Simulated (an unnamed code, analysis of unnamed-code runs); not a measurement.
# V_F in ScOF (P2_1/c), charge 0

Aim: the structure, spin and electronic states of V_F in ScOF (P2_1/c) with charge 0. The model is a cell of 144 host atoms with 1 F taken out.

Calculated with the unnamed code; plane-wave PAW DFT, PBEsol; relaxation and single points of a defect supercell.

### Step 1. The starting structure

The cell holds 143 atoms: 48 Sc, 48 O and 47 F. Cell: a = 11.511 Å, b = 14.536 Å, c = 10.427 Å, α = 82.9°, β = 98.9°, γ = 108.7°. It derives from ScOF (space group P2_1/c). Nearest the centre at fractional (0.423, 0.452, 0.330): Sc8 at 2.12 Å, Sc10 at 2.19 Å, Sc73 at 2.26 Å, O87 at 2.54 Å, F103 at 2.56 Å, F34 at 2.72 Å, F70 at 2.72 Å, F27 at 2.76 Å.

Screening for the image-charge correction: ε∞ = principal values (3.32, 3.97, 4.06), ε0 = principal values (9.11, 14.46, 15.47), from a response run on this crystal (DFPT, PBEsol) at that run's own cell.

The cell's shortest repeat is 10.4 Å.

The total moment is held at 1 μB.

### Step 2. Relaxation, PBEsol

Each atom starts 0.08 Å or so off its site in a random direction. Forces are taken at the zone centre alone. The electron count is odd, so at least one spin is unpaired; this run locks the moment at 1 μB.

q0_M1.relax_smeared/input.yaml reads:

```yaml
crystal:
  lattice:
    - [10.30752579, 5.12448978, -0.01116174]
    - [-5.15376289, 5.12448978, 0.00558087]
    - [-0.8992495, 0.0, 5.13529377]
  atoms:
    - { symbol: Sc, position: [0.0545831, 0.41743748, 0.28803466] }
    - { symbol: Sc, position: [0.38791643, 0.08410415, 0.28803466] }
    - { symbol: Sc, position: [0.72124977, 0.75077082, 0.28803466] }
    - { symbol: Sc, position: [0.09343062, 0.87858996, 0.21196534] }
    - { symbol: Sc, position: [0.42676395, 0.54525663, 0.21196534] }
    - { symbol: Sc, position: [0.76009729, 0.2119233, 0.21196534] }
    - { symbol: Sc, position: [0.27875023, 0.24922918, 0.71196534] }
    - { symbol: Sc, position: [0.61208357, 0.91589585, 0.71196534] }
    - { symbol: Sc, position: [0.9454169, 0.58256252, 0.71196534] }
    - { symbol: Sc, position: [0.23990271, 0.7880767, 0.78803466] }
    - { symbol: Sc, position: [0.57323605, 0.45474337, 0.78803466] }
    - { symbol: Sc, position: [0.90656938, 0.12141004, 0.78803466] }
    - { symbol: O, position: [0.09663584, 0.6495708, 0.01194354] }
    - { symbol: O, position: [0.42996917, 0.31623747, 0.01194354] }
    - { symbol: O, position: [0.76330251, 0.98290413, 0.01194354] }
    - { symbol: O, position: [0.23416859, 0.01203805, 0.48805646] }
    - { symbol: O, position: [0.56750192, 0.67870472, 0.48805646] }
    - { symbol: O, position: [0.90083525, 0.34537139, 0.48805646] }
    - { symbol: O, position: [0.23669749, 0.01709587, 0.98805646] }
    - { symbol: O, position: [0.57003083, 0.68376253, 0.98805646] }
    - { symbol: O, position: [0.90336416, 0.3504292, 0.98805646] }
    - { symbol: O, position: [0.09916475, 0.65462861, 0.51194354] }
    - { symbol: O, position: [0.43249808, 0.32129528, 0.51194354] }
    - { symbol: O, position: [0.76583141, 0.98796195, 0.51194354] }
    - { symbol: F, position: [0.08999851, 0.23726366, 0.65905992] }
    - { symbol: F, position: [0.42333184, 0.90393033, 0.65905992] }
    - { symbol: F, position: [0.75666518, 0.570597, 0.65905992] }
    - { symbol: F, position: [0.29484294, 0.53241923, 0.84094008] }
    - { symbol: F, position: [0.62817627, 0.1990859, 0.84094008] }
    - { symbol: F, position: [0.9615096, 0.86575257, 0.84094008] }
    - { symbol: F, position: [0.24333482, 0.429403, 0.34094008] }
    - { symbol: F, position: [0.57666816, 0.09606967, 0.34094008] }
    - { symbol: F, position: [0.91000149, 0.76273634, 0.34094008] }
    - { symbol: F, position: [0.0384904, 0.13424743, 0.15905992] }
    - { symbol: F, position: [0.37182373, 0.8009141, 0.15905992] }
    - { symbol: F, position: [0.70515706, 0.46758077, 0.15905992] }
  supercell: [1, 2, 2]
  defects: [{ vacancy: 25 }]
basis:
  ecutwfc: 420
  xc_grid: 2
hamiltonian:
  xc: pbesol
kpoints:
  mp_grid: { grid: [1, 1, 1] }
magnetization:
  spin_polarized: true
  initial_magnetization: 1
  spin_locking: { lock_magnetization: hard }
scf:
  occupations: { method: fermi_dirac, width: 0.01 }
  max_iter: 60
output:
  forces: true
  charged_corrections:
    epsilon: [[3.33, 0.0, -0.09], [0.0, 4.06, 0.0], [-0.09, 0.0, 3.96]]
    static_epsilon: [[9.23, 0.0, -0.78], [0.0, 15.47, 0.0], [-0.78, 0.0, 14.34]]
relax:
  f_tol: 0.01
  max_steps: 80
  random_displacement: { amplitude: 0.08, seed: 8 }
checkpoint:
  write: "../q0_M1.relax_smeared.run"
  compress: false
  write_wavefunctions: true
  write_every: 100000
```

Command:

```console
dft run input.yaml --threads 4 --pin off --max-ram 15073MiB --backend cpu --events-out ev --progress --plain --runs-dir out
```

Numbers of over 12 decimals in the logs are rounded to 6 here.

What it wrote:

```text
[... repeated set-up lines and file paths are left out, and long positions are rounded to six places ...]
Engine: dft, aarch64-unknown-linux-gnu
Pseudopotentials: kind: paw
Pseudopotential: Sc, paw, valence charge 11, recommended cutoff 420 eV (normal), Sc.paw
Pseudopotential: O, paw, valence charge 6, recommended cutoff 420 eV (normal), O.paw
Pseudopotential: F, paw, valence charge 7, recommended cutoff 420 eV (normal), F.paw
Functional definition: PBEsol
  exchange = pbesol_x
  correlation = pbesol_c
Crystal: 143 atoms, lattice volume = 1627.194 Å³
Basis set: ecut = 420 eV, 31801 PW (Γ), exchange–correlation on 160×200×144 points (8 copies of the dense FFT grid, shifted against one another)
Bands: 716, of which v1, the nominal top of the filled ones, is band 573 counted from 1 (572 counted from 0)
Symmetry: 1 space group operations
k-points: 1
Non-local potential: Sc, projectors of the file, l = 0: 3, l = 1: 2, l = 2: 3, l = 3: 1
Non-local potential: O, projectors of the file, l = 0: 2, l = 1: 2, l = 2: 1
Non-local potential: F, projectors of the file, l = 0: 2, l = 1: 2, l = 2: 1
PAW form: soft (Blöchl's): semilocal exchange-correlation on the pseudo side does not see the compensation charge
PAW frozen core: Sc, regenerated for the run's functional, and the local potential with it (the file was generated under x = pbe(κ = 0.804, μ = 0.219515), c = pbe(β = 0.066725))
PAW frozen core: O, regenerated for the run's functional, and the local potential with it (the file was generated under x = pbe(κ = 0.804, μ = 0.219515), c = pbe(β = 0.066725))
PAW frozen core: F, regenerated for the run's functional, and the local potential with it (the file was generated under x = pbe(κ = 0.804, μ = 0.219515), c = pbe(β = 0.066725))
PAW one-centre angular grid: Sc, 590 points (default); XC on 64 Gauss nodes
PAW one-centre angular grid: O, 110 points (default); XC on 64 Gauss nodes
PAW one-centre angular grid: F, 110 points (default); XC on 64 Gauss nodes
Initial density: superposition of atomic densities (chi_scale 0.1, normalization cell, long waves kept (reshape's long-wave potential 0.49 eV rms))
Starting moments: Σ|m| = 1 μB on 143 of 143 sites
Initial wavefunctions: pseudopotential atomic-orbital guess
Functional: x = pbesol(κ = 0.804, μ = 0.123457), c = pbesol(β = 0.046)
SCF iter   1: F=—  HF=-166476.996915 eV  |F-HF|=—  |Δ(HF+E_count)|=         —  Δρ=1.93e-1 (↑1.93e-1 ↓1.93e-1)  dr2=4.02e3  dr2_m=7.43e-3  M=1.000 μB ∫|m|=1.007 μB  β_m=0.30  ethr=3.10e-3  ⟨swp⟩=6.0  Hψ=5288  notcnv=0  defer=188
preconditioner: auto → Kerker (q_TF=auto, 2.573 Å⁻¹)  [metal: Δε(μ)=0.008 eV  Ē_g=9.978 eV  σ=0.010 eV  W_gap=0.21  n_scr=466 (ndim 8)  ℏωp=25.4 eV  f_vac=0.000  D(μ)=104.15/eV (n_scr^D=1074)]
spin=Collinear: Kerker preconditioning applied to the charge; magnetization (m = ρ↑ − ρ↓) channel mixes plain (no charge-response kernel on spin).
SCF iter   2: F=—  HF=-166228.563176 eV  |F-HF|=—  |Δ(HF+E_count)|=    2.48e2  Δρ=4.75e-2 (↑4.68e-2 ↓4.75e-2)  dr2=1.84e2  dr2_m=1.61e-2  M=1.000 μB ∫|m|=1.029 μB  β_m=0.29  ethr=3.10e-3  ⟨swp⟩=4.0  Hψ=3725  notcnv=0  defer=228
SCF iter   3: F=—  HF=-166200.392594 eV  |F-HF|=—  |Δ(HF+E_count)|=    2.82e1  Δρ=2.79e-2 (↑2.73e-2 ↓2.79e-2)  dr2=8.47e1  dr2_m=4.08e-2  M=1.000 μB ∫|m|=1.040 μB  β_m=0.54  ethr=3.10e-3  ⟨swp⟩=2.0  Hψ=2727  notcnv=0  defer=259
SCF iter   4: F=—  HF=-166178.434433 eV  |F-HF|=—  |Δ(HF+E_count)|=    2.20e1  Δρ=9.43e-3 (↑9.43e-3 ↓9.33e-3)  dr2=2.14e1  dr2_m=5.57e-3  M=1.000 μB ∫|m|=1.166 μB  β_m=0.59  ethr=3.10e-3  ⟨swp⟩=3.5  Hψ=2837  notcnv=0  defer=266
SCF iter   5: F=—  HF=-166172.741821 eV  |F-HF|=—  |Δ(HF+E_count)|=    5.69e0  Δρ=7.48e-3 (↑7.48e-3 ↓7.39e-3)  dr2=6.26e0  dr2_m=5.57e-3  M=1.000 μB ∫|m|=1.107 μB  β_m=0.73  ethr=1.87e-3  ⟨swp⟩=5.0  Hψ=3074  notcnv=0  defer=272
SCF iter   6: F=—  HF=-166171.751333 eV  |F-HF|=—  |Δ(HF+E_count)|=   9.90e-1  Δρ=4.74e-3 (↑4.63e-3 ↓4.74e-3)  dr2=2.50e0  dr2_m=9.46e-4  M=1.000 μB ∫|m|=1.048 μB  β_m=0.77  ethr=5.46e-4  ⟨swp⟩=3.0  Hψ=1665  notcnv=0  defer=276
SCF iter   7: F=—  HF=-166171.375305 eV  |F-HF|=—  |Δ(HF+E_count)|=   3.76e-1  Δρ=2.78e-3 (↑2.71e-3 ↓2.78e-3)  dr2=1.02e0  dr2_m=2.04e-4  M=1.000 μB ∫|m|=1.037 μB  β_m=0.76  ethr=2.18e-4  ⟨swp⟩=3.5  Hψ=1554  notcnv=0  defer=276
SCF iter   8: F=—  HF=-166171.215767 eV  |F-HF|=—  |Δ(HF+E_count)|=   1.60e-1  Δρ=1.79e-3 (↑1.77e-3 ↓1.79e-3)  dr2=4.38e-1  dr2_m=4.29e-5  M=1.000 μB ∫|m|=1.034 μB  β_m=0.72  ethr=8.91e-5  ⟨swp⟩=3.5  Hψ=1676  notcnv=0  defer=274
SCF iter   9: F=—  HF=-166171.116757 eV  |F-HF|=—  |Δ(HF+E_count)|=   9.90e-2  Δρ=8.81e-4 (↑8.81e-4 ↓8.70e-4)  dr2=1.03e-1  dr2_m=2.15e-5  M=1.000 μB ∫|m|=1.031 μB  β_m=0.74  ethr=3.82e-5  ⟨swp⟩=7.0  Hψ=1747  notcnv=0  defer=274
SCF iter  10: F=—  HF=-166171.084977 eV  |F-HF|=—  |Δ(HF+E_count)|=   3.18e-2  Δρ=2.27e-4 (↑2.21e-4 ↓2.27e-4)  dr2=2.66e-3  dr2_m=6.93e-6  M=1.000 μB ∫|m|=1.030 μB  β_m=0.73  ethr=9.03e-6  ⟨swp⟩=8.0  Hψ=2351  notcnv=0  defer=272
SCF iter  11: F=—  HF=-166171.085726 eV  |F-HF|=—  |Δ(HF+E_count)|=   7.48e-4  Δρ=1.02e-4 (↑1.02e-4 ↓1.02e-4)  dr2=6.05e-4  dr2_m=1.57e-6  M=1.000 μB ∫|m|=1.029 μB  β_m=0.72  ethr=2.33e-7  ⟨swp⟩=2.5  Hψ=2132  notcnv=0  defer=272
SCF iter  12: F=—  HF=-166171.085490 eV  |F-HF|=—  |Δ(HF+E_count)|=   2.35e-4  Δρ=4.03e-5 (↑4.03e-5 ↓3.96e-5)  dr2=9.61e-5  dr2_m=2.99e-7  M=1.000 μB ∫|m|=1.029 μB  β_m=0.76  ethr=5.28e-8  ⟨swp⟩=2.0  Hψ=1964  notcnv=0  defer=272
SCF iter  13: F=—  HF=-166171.085539 eV  |F-HF|=—  |Δ(HF+E_count)|=   4.89e-5  Δρ=1.92e-5 (↑1.88e-5 ↓1.92e-5)  dr2=2.05e-5  dr2_m=4.29e-8  M=1.000 μB ∫|m|=1.029 μB  β_m=0.78  ethr=8.40e-9  ⟨swp⟩=2.5  Hψ=1856  notcnv=0  defer=272
SCF iter  14: F=—  HF=-166171.085551 eV  |F-HF|=—  |Δ(HF+E_count)|=   1.22e-5  Δρ=9.63e-6 (↑9.63e-6 ↓9.54e-6)  dr2=5.44e-6  dr2_m=9.81e-9  M=1.000 μB ∫|m|=1.029 μB  β_m=0.72  ethr=1.79e-9  ⟨swp⟩=2.5  Hψ=1907  notcnv=0  defer=272
SCF iter  15: F=-166171.085552 eV  HF=-166171.085552 eV  |F-HF|=1.50e-7  |Δ(HF+E_count)|=   4.38e-7  Δρ=2.72e-6 (↑2.63e-6 ↓2.72e-6)  dr2=4.74e-7  dr2_m=3.20e-9  M=1.000 μB ∫|m|=1.029 μB  ethr=2.18e-10  ⟨swp⟩=3.5  Hψ=3259  notcnv=0
SCF 1 converged in 15 iterations: F = -166171.085552 eV  dr2 = 4.74e-7
  greatest PAW one-centre occupation: 0.998 electrons in one spin orbital (limit 2), on the Sc atom at site 114 (counted from 0), in its partial waves of l = 0
relax step   1: F+E_penalty+E_count = -166171.08555179 eV  Δ(F+E_penalty+E_count) = +0.000e0 eV  max|allowed force component| = 2.458e0 eV/Å  Δτ_max = 0.0000 Å  (15 SCF iters, dr2 threshold 2.50e-6 eV, accepted)
[... the SCF cycles and remarks between the steps are left out from here to the last step ...]
relax step   2: F+E_penalty+E_count = -166175.51656995 eV  Δ(F+E_penalty+E_count) = -4.431e0 eV  max|allowed force component| = 1.138e0 eV/Å  Δτ_max = 0.1184 Å  (7 SCF iters, dr2 threshold 1.00e-4 eV, accepted)
relax step   3: F+E_penalty+E_count = -166176.62034618 eV  Δ(F+E_penalty+E_count) = -1.104e0 eV  max|allowed force component| = 6.514e-2 eV/Å  Δτ_max = 0.0999 Å  (6 SCF iters, dr2 threshold 8.09e-5 eV, accepted)
relax step   4: F+E_penalty+E_count = -166176.62803095 eV  Δ(F+E_penalty+E_count) = -7.685e-3 eV  max|allowed force component| = 2.054e-2 eV/Å  Δτ_max = 0.0149 Å  (7 SCF iters, dr2 threshold 2.65e-7 eV, accepted)
SCF iter   1: F=—  HF=-166176.628910 eV  |F-HF|=—  |Δ(HF+E_count)|=         —  Δρ=1.12e-4 (↑1.12e-4 ↓1.09e-4)  dr2=3.96e-4  dr2_m=8.61e-7  M=1.000 μB ∫|m|=1.032 μB  β_m=0.30  ethr=3.73e-7  ⟨swp⟩=5.5  Hψ=3115  notcnv=0  defer=264
SCF iter   2: F=—  HF=-166176.628830 eV  |F-HF|=—  |Δ(HF+E_count)|=   7.99e-5  Δρ=7.44e-5 (↑7.44e-5 ↓7.28e-5)  dr2=1.74e-4  dr2_m=4.45e-7  M=1.000 μB ∫|m|=1.032 μB  β_m=0.58  ethr=3.46e-8  ⟨swp⟩=1.0  Hψ=1648  notcnv=0  defer=264
SCF iter   3: F=—  HF=-166176.628758 eV  |F-HF|=—  |Δ(HF+E_count)|=   7.16e-5  Δρ=1.29e-5 (↑1.29e-5 ↓1.28e-5)  dr2=6.52e-6  dr2_m=1.33e-8  M=1.000 μB ∫|m|=1.032 μB  β_m=0.57  ethr=1.52e-8  ⟨swp⟩=2.0  Hψ=1930  notcnv=0  defer=264
SCF iter   4: F=—  HF=-166176.628315 eV  |F-HF|=—  |Δ(HF+E_count)|=   4.43e-4  Δρ=5.15e-6 (↑5.15e-6 ↓5.10e-6)  dr2=9.47e-7  dr2_m=2.37e-9  M=1.000 μB ∫|m|=1.032 μB  β_m=0.68  ethr=5.69e-10  ⟨swp⟩=3.0  Hψ=1837  notcnv=0  defer=264
SCF iter   5: F=-166176.628315 eV  HF=-166176.628315 eV  |F-HF|=9.66e-9  |Δ(HF+E_count)|=   3.78e-8  Δρ=1.37e-6 (↑1.37e-6 ↓1.36e-6)  dr2=9.66e-8  dr2_m=1.13e-10  M=1.000 μB ∫|m|=1.032 μB  ethr=8.73e-12  ⟨swp⟩=3.0  Hψ=4306  notcnv=0
SCF 5 converged in 5 iterations: F = -166176.628315 eV  dr2 = 9.66e-8
relax step   5: F+E_penalty+E_count = -166176.62831530 eV  Δ(F+E_penalty+E_count) = -2.843e-4 eV  max|allowed force component| = 6.025e-3 eV/Å  Δτ_max = 0.0051 Å  (5 SCF iters, accepted)
NSCF: frozen V_eff on 1 k-points
the band table was solved once a step of the walk had ended and its energy, with any forces and stress, was formed, with the checks that follow a solve (5332 applications of the Hamiltonian). They found nothing against the state; [...]
SCF converged after 5 iterations
Magnetization: 1.0000 μB (573.0000 up, 572.0000 down)
Absolute magnetization: 1.0338 μB (∫|ρ↑−ρ↓|, with the PAW one-centre terms)
Spin contamination: 0.0012 ħ² per cell (⟨S²⟩ above its minimum at these occupations)
Per-site moments (μB) at R_I (Å): [(3.607184378644286e-5, 0.850440), (3.3197495163905243e-6, 0.849788), (0.000854344, 0.849864), [... 140 left out ...]
Free energy (F): -166176.628315 eV
Harris-Foulkes:  -166176.628315 eV  (|F-HF|=9.66e-9)
Internal energy: -166176.628315 eV  (E = F + TS)
E sigma→0 (E₀):  -166176.628315 eV
Fermi energy:    11.405479 (↑ 11.424974, ↓ 9.629592) eV
--- Per-component energies (eV) ---
  E_band       = -8500.855005
  E_kinetic    = 30800.277986
  E_local      = -78633.556401  (includes V_loc(G=0)·N_el)
  E_nonlocal   = 9589.818229
  E_hartree    = 27798.767360
  E_xc         = -12274.896675
  E_vxc        = -15587.940409  (∫ρ·V_xc dr)
  E_paw        = -61089.626646  (= ΣΔE_a)
  E_vpaw       = -10267.202008  (= ΣTr[D̂ρ^β])
  E_aug_tail   = 0.215530  (compensation charges beyond the density's cutoff)
  E_ewald      = -82377.509525
  E_core_change = 9.881825  (= ΣΔE_core)
  E_smearing   = -0.000000  (= −TS)
  E_closure    = 0.000000  (closes the sum)
  Σ components = -166176.628315   (vs F -166176.628315, Δ=0.00e0)
--- Forces (eV/Å), atoms counted from 1 ---
  atom   1  Sc    -0.00154674     0.00523244     0.00031921
  atom   2  Sc     0.00141759    -0.00019530     0.00002677
  [... 5 atoms left out ...]
  atom   8  Sc    -0.00316562     0.00192748    -0.00115047
  [... 1 atom left out ...]
  atom  10  Sc     0.00058007     0.00504051    -0.00177984
  [... 9 atoms left out ...]
  atom  20  O      0.00145037    -0.00383154     0.00271316
  [... 6 atoms left out ...]
  atom  27  F      0.00244619    -0.00305997     0.00000029
  [... 6 atoms left out ...]
  atom  34  F      0.00162780    -0.00211064    -0.00041891
  [... 35 atoms left out ...]
  atom  70  F      0.00236710    -0.00269405     0.00093894
  [... 2 atoms left out ...]
  atom  73  Sc     0.00000098     0.00095747    -0.00001580
  [... 13 atoms left out ...]
  atom  87  O     -0.00107680    -0.00165858     0.00047731
  [... 12 atoms left out ...]
  atom 100  F      0.00100634     0.00103013     0.00124376
  [... 2 atoms left out ...]
  atom 103  F      0.00217908    -0.00023387     0.00007756
  [... 40 atoms left out ...]
  max |Σ_I F_I| component: 5.86e-5 eV/Å
--- Band table (eV) ---
  k-point 0 ↑: bands = ["-39.5692", "-39.5627", "-39.5570", "-39.5557", [... 708 left out ...] "14.0062", "14.0230", "14.0420", "14.0705"]
  k-point 0 ↓: bands = ["-39.5685", "-39.5604", "-39.5562", "-39.5544", [... 708 left out ...] "14.0221", "14.0330", "14.0450", "14.0794"]
--- Relaxed structure (5 steps of the walk, 5 accepted, 0 SCFs on fresh bases) ---
  F+E_penalty+E_count = -166176.62831530 eV   max|allowed force component| = 6.025e-3 eV/Å
  atoms:
    - { symbol: Sc, position: [0.053612, 0.208825, 0.145007] }
    - { symbol: Sc, position: [0.387260, 0.042455, 0.144410] }
    [... 5 atoms left out ...]
    - { symbol: Sc, position: [0.612951, 0.458852, 0.356177] }
    [... 1 atom left out ...]
    - { symbol: Sc, position: [0.237169, 0.393097, 0.396172] }
    [... 9 atoms left out ...]
    - { symbol: O, position: [0.568570, 0.342879, 0.494048] }
    [... 6 atoms left out ...]
    - { symbol: F, position: [0.295910, 0.267792, 0.418895] }
    [... 6 atoms left out ...]
    - { symbol: F, position: [0.371243, 0.400988, 0.081546] }
    [... 35 atoms left out ...]
    - { symbol: F, position: [0.372412, 0.401619, 0.577623] }
    [... 2 atoms left out ...]
    - { symbol: Sc, position: [0.388972, 0.543120, 0.142300] }
    [... 13 atoms left out ...]
    - { symbol: O, position: [0.239679, 0.503018, 0.246566] }
    [... 12 atoms left out ...]
    - { symbol: F, position: [0.625501, 0.598539, 0.421825] }
    [... 2 atoms left out ...]
    - { symbol: F, position: [0.575393, 0.546657, 0.174062] }
    [... 40 atoms left out ...]
```

The job ended after 7.8 min (4 threads of Arm Neoverse V1, shared host; peak memory 6.5 GiB).

Step by step:

| step | energy less that of the first step (eV) | largest force component (eV/Å) |
| --- | --- | --- |
| 1 | 0.0000 | 2.4585 |
| 2 | -4.4310 | 1.1378 |
| 3 | -5.5348 | 0.0651 |
| 4 | -5.5425 | 0.0205 |
| 5 | -5.5428 | 0.0060 |

The atoms that moved most (Å, from the sites as typed, ahead of the random displacement, the mean shift of all atoms taken out):

| atom | dx | dy | dz | length |
| --- | --- | --- | --- | --- |
| O87 | 0.093 | -0.002 | 0.021 | 0.095 |
| F103 | 0.004 | -0.020 | 0.032 | 0.038 |
| Sc10 | -0.013 | -0.024 | 0.017 | 0.032 |
| F27 | 0.007 | 0.022 | -0.021 | 0.031 |
| Sc73 | 0.012 | 0.017 | -0.023 | 0.031 |
| F70 | 0.007 | 0.015 | -0.025 | 0.030 |
| Sc78 | 0.028 | -0.002 | -0.001 | 0.028 |
| F100 | -0.010 | -0.024 | 0.009 | 0.027 |

The largest force component ends at 0.0060 eV/Å, within the tolerance of 0.01 eV/Å. The energy fell by 5.54 eV, counted from the randomly displaced start.

The atoms nearest to the centre after the run:

| atom | distance (Å) |
| --- | --- |
| Sc8 | 2.128 |
| Sc10 | 2.224 |
| Sc73 | 2.277 |
| O87 | 2.460 |
| F103 | 2.524 |
| F34 | 2.702 |
| F70 | 2.702 |
| F27 | 2.734 |
| F100 | 2.740 |

(Part 1 of 2 ends here.)

[Logs are printed without paths, hosts, clocks, repeated set-up lines and the standing remarks that a program may print on its own settings, such as how far it seeks lower states.]

[Hosts, paths, dates, database ids (printed as entryN), source tags and the programs' standing remarks are cut or masked in the printed files.]

[A defect's name tells the site on which it was built; relaxed atoms can leave that site.]

[For some hosts the program warned that the k-mesh of the response run may be too coarse for force constants and the static dielectric constant; such warnings are not shown here.]
